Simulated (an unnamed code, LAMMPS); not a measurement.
# Glassy 69SiO2-9K2O-9ZnO-12BaO (mol %) (89 atoms): geometry optimisation

Aim: bring glassy 69SiO2-9K2O-9ZnO-12BaO (mol %) (89 atoms) to a nearby minimum of the energy and see what moves.

Calculated with the unnamed code; Kohn-Sham DFT, PBE, PAW (set soft_2), plane waves.

### Step 1. The starting structure

The cell holds 89 atoms: 22 Si, 6 K, 3 Zn, 4 Ba and 54 O. Cell: a = 11.126 Å, b = 11.126 Å, c = 11.126 Å, α = 90.0°, β = 90.0°, γ = 90.0°. 89 atoms (22 Si, 6 K, 3 Zn, 4 Ba, 54 O) placed at random at 2.94 g/cm³, melted at 4000 K for 10 ps at fixed volume with the Morse and Coulomb pair potential with partial charges (Pedone, Malavasi, Menziani, Cormack and Segre, J. Phys. Chem. B 110, 11780 (2006)). Quenched from 4000 K to 300 K at 10 K/ps and fixed volume, held 10 ps at zero pressure.

Before any run, some limits are plain. The quench rate of 10 K/ps is orders of magnitude faster than experiment, which tends to freeze in extra defects. The starting topology of bonds comes from the classical model. Only the Γ point is sampled, in a cell whose shortest periodic width is 11 Å. No spin–orbit coupling is included, so levels derived from the heavy atoms are approximate.

### Step 2. How the cell was made

A classical potential makes the cell.

This step: classical MD, Morse and Coulomb pair potential with partial charges (Pedone, Malavasi, Menziani, Cormack and Segre, J. Phys. Chem. B 110, 11780 (2006)) (LAMMPS 22 Jul 2025 - Update 4).

Input file in.lmp:

```
# melt-quench of Si22K6Zn3Ba4O54
units metal
atom_style charge
boundary p p p
region box block 0 11.1665 0 11.1665 0 11.1665
create_box 5 box
mass 1 28.0850   # Si
mass 2 39.0983   # K
mass 3 65.3800   # Zn
mass 4 137.3270   # Ba
mass 5 15.9990   # O
create_atoms 1 random 22 888108 NULL overlap 1.5 maxtry 2000
create_atoms 2 random 6 888115 NULL overlap 1.5 maxtry 2000
create_atoms 3 random 3 888122 NULL overlap 1.5 maxtry 2000
create_atoms 4 random 4 888129 NULL overlap 1.5 maxtry 2000
create_atoms 5 random 54 888136 NULL overlap 1.5 maxtry 2000
pair_style hybrid/overlay pedone 5.5 coul/long 8.0
pair_coeff * * coul/long
pair_coeff 1 5 pedone 0.340554 2.006700 2.100000 1   # Si-O
pair_coeff 2 5 pedone 0.011612 2.062605 3.305308 5   # K-O
pair_coeff 3 5 pedone 0.001221 3.150679 2.851850 1   # Zn-O
pair_coeff 4 5 pedone 0.065011 1.547596 3.393410 5   # Ba-O
pair_coeff 5 5 pedone 0.042395 1.379316 3.618701 22   # O-O
set type 1 charge 2.4
set type 2 charge 0.6
set type 3 charge 1.2
set type 4 charge 1.2
set type 5 charge -1.2
kspace_style pppm 1.0e-4
neigh_modify delay 0 every 1 check yes
thermo_style custom step time temp pe press density
thermo_modify norm yes
timestep 0.002
thermo 100
# [... 15 lines left out ...]
fix md all nvt temp 4000 300 0.2
run 185000 post no
unfix md
thermo 1666
fix md all npt temp 300 300 0.2 iso 0 0 2
run 5000 post no
unfix md
write_dump all custom glass.dump id type xs ys zs modify sort id
```

On the command line:

```sh
lmp -in in.lmp -log none -nocite
```

Numbers of over 12 decimals in the logs are rounded to 6 here.

The log of the run:

```text
LAMMPS (22 Jul 2025 - Update 4)
Created orthogonal box = (0 0 0) to (11.1665 11.1665 11.1665)
Created 22 atoms
Created 6 atoms
Created 3 atoms
Created 4 atoms
Created 54 atoms
PPPM initialization ...
  G vector (1/distance) = 0.38021251
  grid = 12 12 12
  estimated relative force accuracy = 5.9053179e-05
   Step          Time           Temp          PotEng         Press         Density
         0   0              0             -2.0745002      683254.48      2.9360274
       100   0.2            0             -14.498466     -20056.153      2.9360274
       102   0.204          0             -14.502583     -19010.507      2.9360274
Minimization stats:
  Stopping criterion = energy tolerance
  Energy initial, next-to-last, final =
      -2.0745001931249  -14.5011615017583  -14.5025833315169
  Force two-norm initial, final = 287.58243 2.1181651
  Iterations, force evaluations = 102 132
   Step          Time           Temp          PotEng         Press         Density
         0   0              4000          -14.502583      15893.492      2.9360274
       500   1              2008.5698     -14.321504      15469.561      2.9360274
      1000   2              2078.7269     -14.31383       4870.8562      2.9360274
   Step          Time           Temp          PotEng         Press         Density
      1000   2              2078.7269     -14.31383       4870.8562      2.9360274
      1666   3.332          3923.2252     -13.942962      35655.137      2.9360274
      2499   4.998          3910.802      -14.0257        24717.422      2.9360274
      3332   6.664          4318.9401     -14.065261      2974.0076      2.9360274
      4165   8.33           3431.7434     -13.968         12066.885      2.9360274
      4998   9.996          3409.0403     -13.95372      -14219.964      2.9360274
[... 2 lines left out ...]
   Step          Time           Temp          PotEng         Press         Density
[... 12 lines left out ...]
   Step          Time           Temp          PotEng         Press         Density
[... 1 line left out ...]
    191590   383.18         296.68382     -14.633019     -5153.1018      2.9905105
    193256   386.512        305.62121     -14.641301     -3646.0259      2.9927831
    194922   389.844        281.4021      -14.628983     -8042.4049      2.9932304
    196000   392            308.90307     -14.631625     -11816.875      2.9685228
```

### Step 3. Single point at the start

A single point comes first, to see the forces before anything moves.

Input file input.yaml:

```yaml
crystal:
  lattice:
    - [11.12561, 0.0, 0.0]
    - [0.0, 11.12561, 0.0]
    - [0.0, 0.0, 11.12561]
  atoms:
    - { symbol: Si, position: [0.76864, 0.17519, 0.51056] }
    - { symbol: Si, position: [0.64658, 0.94241, 0.24526] }
    - { symbol: Si, position: [0.57633, 0.61223, 0.51475] }
    - { symbol: Si, position: [0.39934, 0.39594, 0.0888] }
    - { symbol: Si, position: [0.82048, 0.33995, 0.74853] }
    - { symbol: Si, position: [0.51295, 0.04057, 0.47236] }
    - { symbol: Si, position: [0.88681, 0.81859, 0.20459] }
    - { symbol: Si, position: [0.56241, 0.842, 0.66206] }
    - { symbol: Si, position: [0.96221, 0.58623, 0.67463] }
    - { symbol: Si, position: [0.22271, 0.21004, 0.95758] }
    - { symbol: Si, position: [0.29561, 0.628, 0.44813] }
    - { symbol: Si, position: [0.22911, 0.39295, 0.30365] }
    - { symbol: Si, position: [0.14148, 0.82742, 0.30957] }
    - { symbol: Si, position: [0.26327, 0.17538, 0.49087] }
    - { symbol: Si, position: [0.73624, 0.95041, 0.84647] }
    - { symbol: Si, position: [0.39799, 0.61798, 0.92049] }
    - { symbol: Si, position: [0.32345, 0.3099, 0.71897] }
    - { symbol: Si, position: [0.52846, 0.85681, 0.99644] }
    - { symbol: Si, position: [0.95728, 0.30909, 0.98405] }
    - { symbol: Si, position: [0.23114, 0.5872, 0.71655] }
    - { symbol: Si, position: [0.97518, 0.8295, 0.78875] }
    - { symbol: Si, position: [0.55916, 0.44178, 0.74979] }
    - { symbol: K, position: [0.33913, 0.02355, 0.18568] }
    - { symbol: K, position: [0.53978, 0.18868, 0.92405] }
    - { symbol: K, position: [0.58185, 0.6038, 0.22181] }
    - { symbol: K, position: [0.83938, 0.82587, 0.50989] }
    - { symbol: K, position: [0.71872, 0.28839, 0.19036] }
    - { symbol: K, position: [0.99836, 0.14325, 0.29804] }
    - { symbol: Zn, position: [0.82064, 0.06887, 0.07457] }
    - { symbol: Zn, position: [0.03604, 0.00765, 0.54395] }
    - { symbol: Zn, position: [0.09389, 0.93325, 0.0452] }
    - { symbol: Ba, position: [0.27173, 0.96148, 0.76949] }
    - { symbol: Ba, position: [0.90284, 0.50834, 0.32775] }
    - { symbol: Ba, position: [0.74282, 0.59711, 0.9515] }
    - { symbol: Ba, position: [0.09333, 0.60458, 0.0482] }
    - { symbol: O, position: [0.90095, 0.27701, 0.84877] }
    - { symbol: O, position: [0.7696, 0.86457, 0.27933] }
    - { symbol: O, position: [0.26622, 0.65065, 0.59153] }
    - { symbol: O, position: [0.56606, 0.87326, 0.14197] }
    - { symbol: O, position: [0.80054, 0.26904, 0.40664] }
    - { symbol: O, position: [0.55918, 0.95473, 0.3614] }
    - { symbol: O, position: [0.54009, 0.39824, 0.08401] }
    - { symbol: O, position: [0.56151, 0.51704, 0.63145] }
    - { symbol: O, position: [0.12887, 0.94926, 0.3856] }
    - { symbol: O, position: [0.18866, 0.07295, 0.99335] }
    - { symbol: O, position: [0.9087, 0.70323, 0.76088] }
    - { symbol: O, position: [0.43764, 0.63114, 0.44469] }
    - { symbol: O, position: [0.11388, 0.4338, 0.23344] }
    - { symbol: O, position: [0.24995, 0.50022, 0.40428] }
    - { symbol: O, position: [0.92959, 0.93225, 0.12282] }
    - { symbol: O, position: [0.09333, 0.58411, 0.7324] }
    - { symbol: O, position: [0.68969, 0.39355, 0.79734] }
    - { symbol: O, position: [0.66398, 0.84609, 0.93228] }
    - { symbol: O, position: [0.69961, 0.06413, 0.19313] }
    - { symbol: O, position: [0.49438, 0.54126, 0.84147] }
    - { symbol: O, position: [0.18495, 0.85026, 0.16961] }
    - { symbol: O, position: [0.96669, 0.60535, 0.54404] }
    - { symbol: O, position: [0.732, 0.07092, 0.91424] }
    - { symbol: O, position: [0.91949, 0.21052, 0.08029] }
    - { symbol: O, position: [0.03775, 0.87492, 0.66565] }
    - { symbol: O, position: [0.27151, 0.22096, 0.82399] }
    - { symbol: O, position: [0.33233, 0.27367, 0.03799] }
    - { symbol: O, position: [0.34065, 0.4026, 0.22092] }
    - { symbol: O, position: [0.06959, 0.81934, 0.89596] }
    - { symbol: O, position: [0.45811, 0.72492, 0.99729] }
    - { symbol: O, position: [0.66913, 0.92472, 0.72703] }
    - { symbol: O, position: [0.87224, 0.91531, 0.831] }
    - { symbol: O, position: [0.48468, 0.79311, 0.76481] }
    - { symbol: O, position: [0.46762, 0.33089, 0.75118] }
    - { symbol: O, position: [0.29266, 0.65023, 0.8327] }
    - { symbol: O, position: [0.32687, 0.26418, 0.59018] }
    - { symbol: O, position: [0.3801, 0.10056, 0.44239] }
    - { symbol: O, position: [0.6246, 0.13078, 0.50646] }
    - { symbol: O, position: [0.4592, 0.97535, 0.95773] }
    - { symbol: O, position: [0.67709, 0.56069, 0.42321] }
    - { symbol: O, position: [0.23182, 0.73322, 0.37607] }
    - { symbol: O, position: [0.21415, 0.26455, 0.37322] }
    - { symbol: O, position: [0.78983, 0.25465, 0.63745] }
    - { symbol: O, position: [0.34766, 0.50845, 0.00806] }
    - { symbol: O, position: [0.60692, 0.73816, 0.57858] }
    - { symbol: O, position: [0.10706, 0.29443, 0.95786] }
    - { symbol: O, position: [0.99619, 0.78795, 0.29047] }
    - { symbol: O, position: [0.92567, 0.43841, 0.01496] }
    - { symbol: O, position: [0.86067, 0.69486, 0.13217] }
    - { symbol: O, position: [0.2714, 0.44355, 0.72663] }
    - { symbol: O, position: [0.8581, 0.06014, 0.5101] }
    - { symbol: O, position: [0.50025, 0.94473, 0.58035] }
    - { symbol: O, position: [0.88689, 0.47111, 0.71208] }
    - { symbol: O, position: [0.16549, 0.11286, 0.56456] }
kpoints:
  mp_grid: { grid: [1, 1, 1] }
hamiltonian:
  xc: pbe
scf:
  occupations: { method: fermi_dirac, width: 0.025 }
output:
  forces: true
  stress: true
  populations: true
  dos:
    method: { smearing: { sigma: 0.15 } }
    de: 0.1
    projected: { site_lists: { Ba: [Ba], K: [K], O: [O], Si: [Si], Zn: [Zn] } }
  eigenvalues: true
```

On the command line:

```sh
dft run input.yaml --threads 4 --pin off --max-ram 8192MiB --backend cpu --events-out ev --progress --plain --runs-dir out
```

The log of the run:

```text
Engine: dft, aarch64-unknown-linux-gnu
Pseudopotentials: kind: paw
Pseudopotential: Si, paw, valence charge 4, recommended cutoff 420 eV (normal), Si.paw
Pseudopotential: K, paw, valence charge 9, recommended cutoff 420 eV (normal), K.paw
Pseudopotential: Zn, paw, valence charge 12, recommended cutoff 420 eV (normal), Zn.paw
Pseudopotential: Ba, paw, valence charge 10, recommended cutoff 420 eV (normal), Ba.paw
Pseudopotential: O, paw, valence charge 6, recommended cutoff 420 eV (normal), O.paw
[... 5 lines on functional and potentials left out ...]
Crystal: 89 atoms, lattice volume = 1377.119 Å³
Basis set: ecut = 420 eV, 26961 PW (Γ), exchange–correlation on 150×150×150 points (8 copies of the dense FFT grid, shifted against one another)
Bands: 360, of which v1, the nominal top of the filled ones, is band 271 counted from 1 (270 counted from 0)
Symmetry: 1 space group operations
Space group: P1 (ITA 1), of the structure as read, at distance tolerance 1.1e-4 Å
k-points: 1
[... 11 lines on functional and potentials left out ...]
Initial density: superposition of atomic densities (neutral atoms: chi_scale 0, normalization atom), corrected by the library's trained network
Initial wavefunctions: pseudopotential atomic-orbital guess
Functional: x = pbe(κ = 0.804, μ = 0.219515), c = pbe(β = 0.066725)
SCF iter   1: F=—  HF=-87703.085136 eV  |F-HF|=—  |Δ(HF+E_count)|=         —  Δρ=1.83e-3  dr2=6.03e-2  ethr=1.77e-3  ⟨swp⟩=6.0  Hψ=1683  notcnv=0  defer=75
preconditioner: auto → Resta (q_TF=auto, 2.336 Å⁻¹)  ε∞=3.3  [insulator: Δε(μ)=2.976 eV  Ē_g=14.919 eV  σ=0.025 eV  W_gap=1.00  n_scr=304 (ndim 8)  ℏωp=22.9 eV  f_vac=0.153  D(μ)=0.00/eV (n_scr^D=0)  ε∞_Penn≈3.3]
SCF iter   2: F=—  HF=-87703.087678 eV  |F-HF|=—  |Δ(HF+E_count)|=   2.54e-3  Δρ=9.79e-4  dr2=1.52e-2  ethr=1.11e-5  ⟨swp⟩=2.0  Hψ=634  notcnv=0  defer=82
SCF iter   3: F=—  HF=-87703.091059 eV  |F-HF|=—  |Δ(HF+E_count)|=   3.38e-3  Δρ=4.83e-4  dr2=4.40e-3  ethr=2.81e-6  ⟨swp⟩=2.0  Hψ=515  notcnv=0  defer=82
SCF iter   4: F=—  HF=-87703.090847 eV  |F-HF|=—  |Δ(HF+E_count)|=   2.12e-4  Δρ=1.46e-4  dr2=4.05e-4  ethr=8.12e-7  ⟨swp⟩=2.0  Hψ=510  notcnv=0  defer=82
SCF iter   5: F=—  HF=-87703.090889 eV  |F-HF|=—  |Δ(HF+E_count)|=   4.23e-5  Δρ=9.66e-5  dr2=1.11e-4  ethr=7.47e-8  ⟨swp⟩=2.0  Hψ=491  notcnv=0  defer=82
SCF iter   6: F=—  HF=-87703.090876 eV  |F-HF|=—  |Δ(HF+E_count)|=   1.37e-5  Δρ=2.93e-5  dr2=1.21e-5  ethr=2.05e-8  ⟨swp⟩=2.0  Hψ=508  notcnv=0  defer=82
SCF iter   7: F=—  HF=-87703.088830 eV  |F-HF|=—  |Δ(HF+E_count)|=   2.05e-3  Δρ=1.53e-5  dr2=2.84e-6  ethr=2.23e-9  ⟨swp⟩=2.0  Hψ=547  notcnv=0  defer=82
SCF iter   8: F=—  HF=-87703.088831 eV  |F-HF|=—  |Δ(HF+E_count)|=   8.53e-7  Δρ=6.00e-6  dr2=5.14e-7  ethr=5.24e-10  ⟨swp⟩=2.0  Hψ=508  notcnv=0  defer=82
SCF iter   9: F=-87703.088832 eV  HF=-87703.088832 eV  |F-HF|=2.21e-9  |Δ(HF+E_count)|=   3.26e-7  Δρ=2.40e-6  dr2=7.83e-8  ethr=1.85e-11  ⟨swp⟩=21.0  Hψ=2656  notcnv=0
SCF 1 converged in 9 iterations: F = -87703.088832 eV  dr2 = 7.83e-8
  greatest PAW one-centre occupation: 0.988 electrons in one spin orbital (limit 2), on the Zn atom at site 29 (counted from 0), in its partial waves of l = 2
SCF converged after 9 iterations
Free energy (F): -87703.088832 eV
Harris-Foulkes:  -87703.088832 eV  (|F-HF|=2.21e-9)
Internal energy: -87703.088832 eV  (E = F + TS)
E sigma→0 (E₀):  -87703.088832 eV
Fermi energy:    5.944906 eV
--- Per-component energies (eV) ---
  E_band       = -2406.840380
  E_kinetic    = 13218.007934
  E_local      = -40939.606619  (includes V_loc(G=0)·N_el)
  E_nonlocal   = 5296.124499
  E_hartree    = 15728.111606
  E_xc         = -7142.650288
  E_vxc        = -7865.636967  (∫ρ·V_xc dr)
  E_paw        = -50959.384722  (= ΣΔE_a)
  E_vpaw       = -3572.099318  (= ΣTr[D̂ρ^β])
  E_aug_tail   = 0.136311  (compensation charges beyond the density's cutoff)
  E_ewald      = -22903.827553
  E_smearing   = -0.000000  (= −TS)
  E_closure    = -0.000000  (closes the sum)
  Σ components = -87703.088832   (vs F -87703.088832, Δ=0.00e0)
--- Forces (eV/Å), atoms counted from 1 ---
  atom   1  Si     0.98864244     0.77399798    -0.25204206
  atom   2  Si     0.58679315     0.07622428    -1.10295668
  atom   3  Si    -0.37254872    -2.11982502    -0.67192205
  atom   4  Si    -0.52640928    -0.48984406    -0.52426166
  atom   5  Si     0.58365469     0.96019538    -1.69856297
  atom   6  Si     1.64948291     0.16285559     0.39029906
  atom   7  Si    -0.74046190     0.44892140    -1.97739840
  atom   8  Si     0.19854021     2.29577805     2.47862108
  atom   9  Si    -0.94611379     0.91632014     3.99555435
  atom  10  Si    -1.04788703     0.23677220     2.44224754
  atom  11  Si    -0.61120217    -0.54176709     1.76727505
  atom  12  Si    -1.86605144     1.35671506     2.22587316
  atom  13  Si    -0.77547778     1.95837668    -0.40094691
  atom  14  Si     1.25225973     2.61777054    -1.93893738
[...]
atom  88  O     -1.35073129    -2.18692567     1.21645387
  atom  89  O     -1.35829853    -1.03044752     1.47640003
  max |Σ_I F_I| component: 8.70e-5 eV/Å
--- Stress (GPa, compression-positive) ---
        3.411375      -0.207767      -0.472580
       -0.207767       2.490129       0.876933
       -0.472579       0.876934       5.002041
  P = ⅓ Tr σ = 3.6345 GPa (36.345 kbar)
--- Band table (eV) ---
  k-point 0: bands = ["-25.2664", "-24.5079", "-24.2256", "-24.1037", [... 344 levels ...], "12.7162", "12.7428", "12.7800", "12.7892", "12.8295", "12.8593", "12.8717", "12.8831", "12.8939", "12.9264", "12.9577", "12.9787"]
--- Löwdin populations: 89 sites ---
  site symbol       q [e]
     0     Si      2.3317
     1     Si      2.3040
     2     Si      2.3071
[...]
88      O      6.9801
  spilling = 0.012293 (of n_electrons = 542.000000)
```

Elapsed: 18 s, on 4 threads of Arm Neoverse V2, shared host; peak memory 1.8 GiB.

Read from the output:

```
free energy                                      : -87703.0888 eV
free energy per atom                             : -985.4280 eV/atom
SCF cycles                                       : 9
pressure                                         : 3.635 GPa
r.m.s. force component                           : 1.298 eV/Å
longest force                                    : 6.838 eV/Å
Fermi energy                                     : 5.945 eV
gap (highest filled to lowest empty level) : 2.879 eV
spilling of the projection                       : 0.01229
```

The r.m.s. force component of 1.3 eV/Å and the pressure of 3.6 GPa set the starting point.

Length of the force by element:

| element | coordination | atoms | mean length of the force (eV/Å) | spread | least | most |
| --- | --- | --- | --- | --- | --- | --- |
| Ba | all | 4 | 1.03 | 0.511 | 0.348 | 1.78 |
| K | all | 6 | 0.455 | 0.163 | 0.225 | 0.728 |
| O | all | 54 | 1.93 | 1.19 | 0.382 | 6.84 |
| Si | all | 22 | 2.54 | 0.962 | 0.890 | 4.59 |
| Zn | all | 3 | 1.20 | 0.286 | 0.822 | 1.51 |

[end of part 1 of 3]

[Logs are printed without paths, hosts, clocks, repeated set-up lines and the standing remarks that a program may print on its own settings, such as how far it seeks lower states.]

[Hosts, paths, dates, database ids (printed as entryN), source tags and the programs' standing remarks are cut or masked in the printed files.]
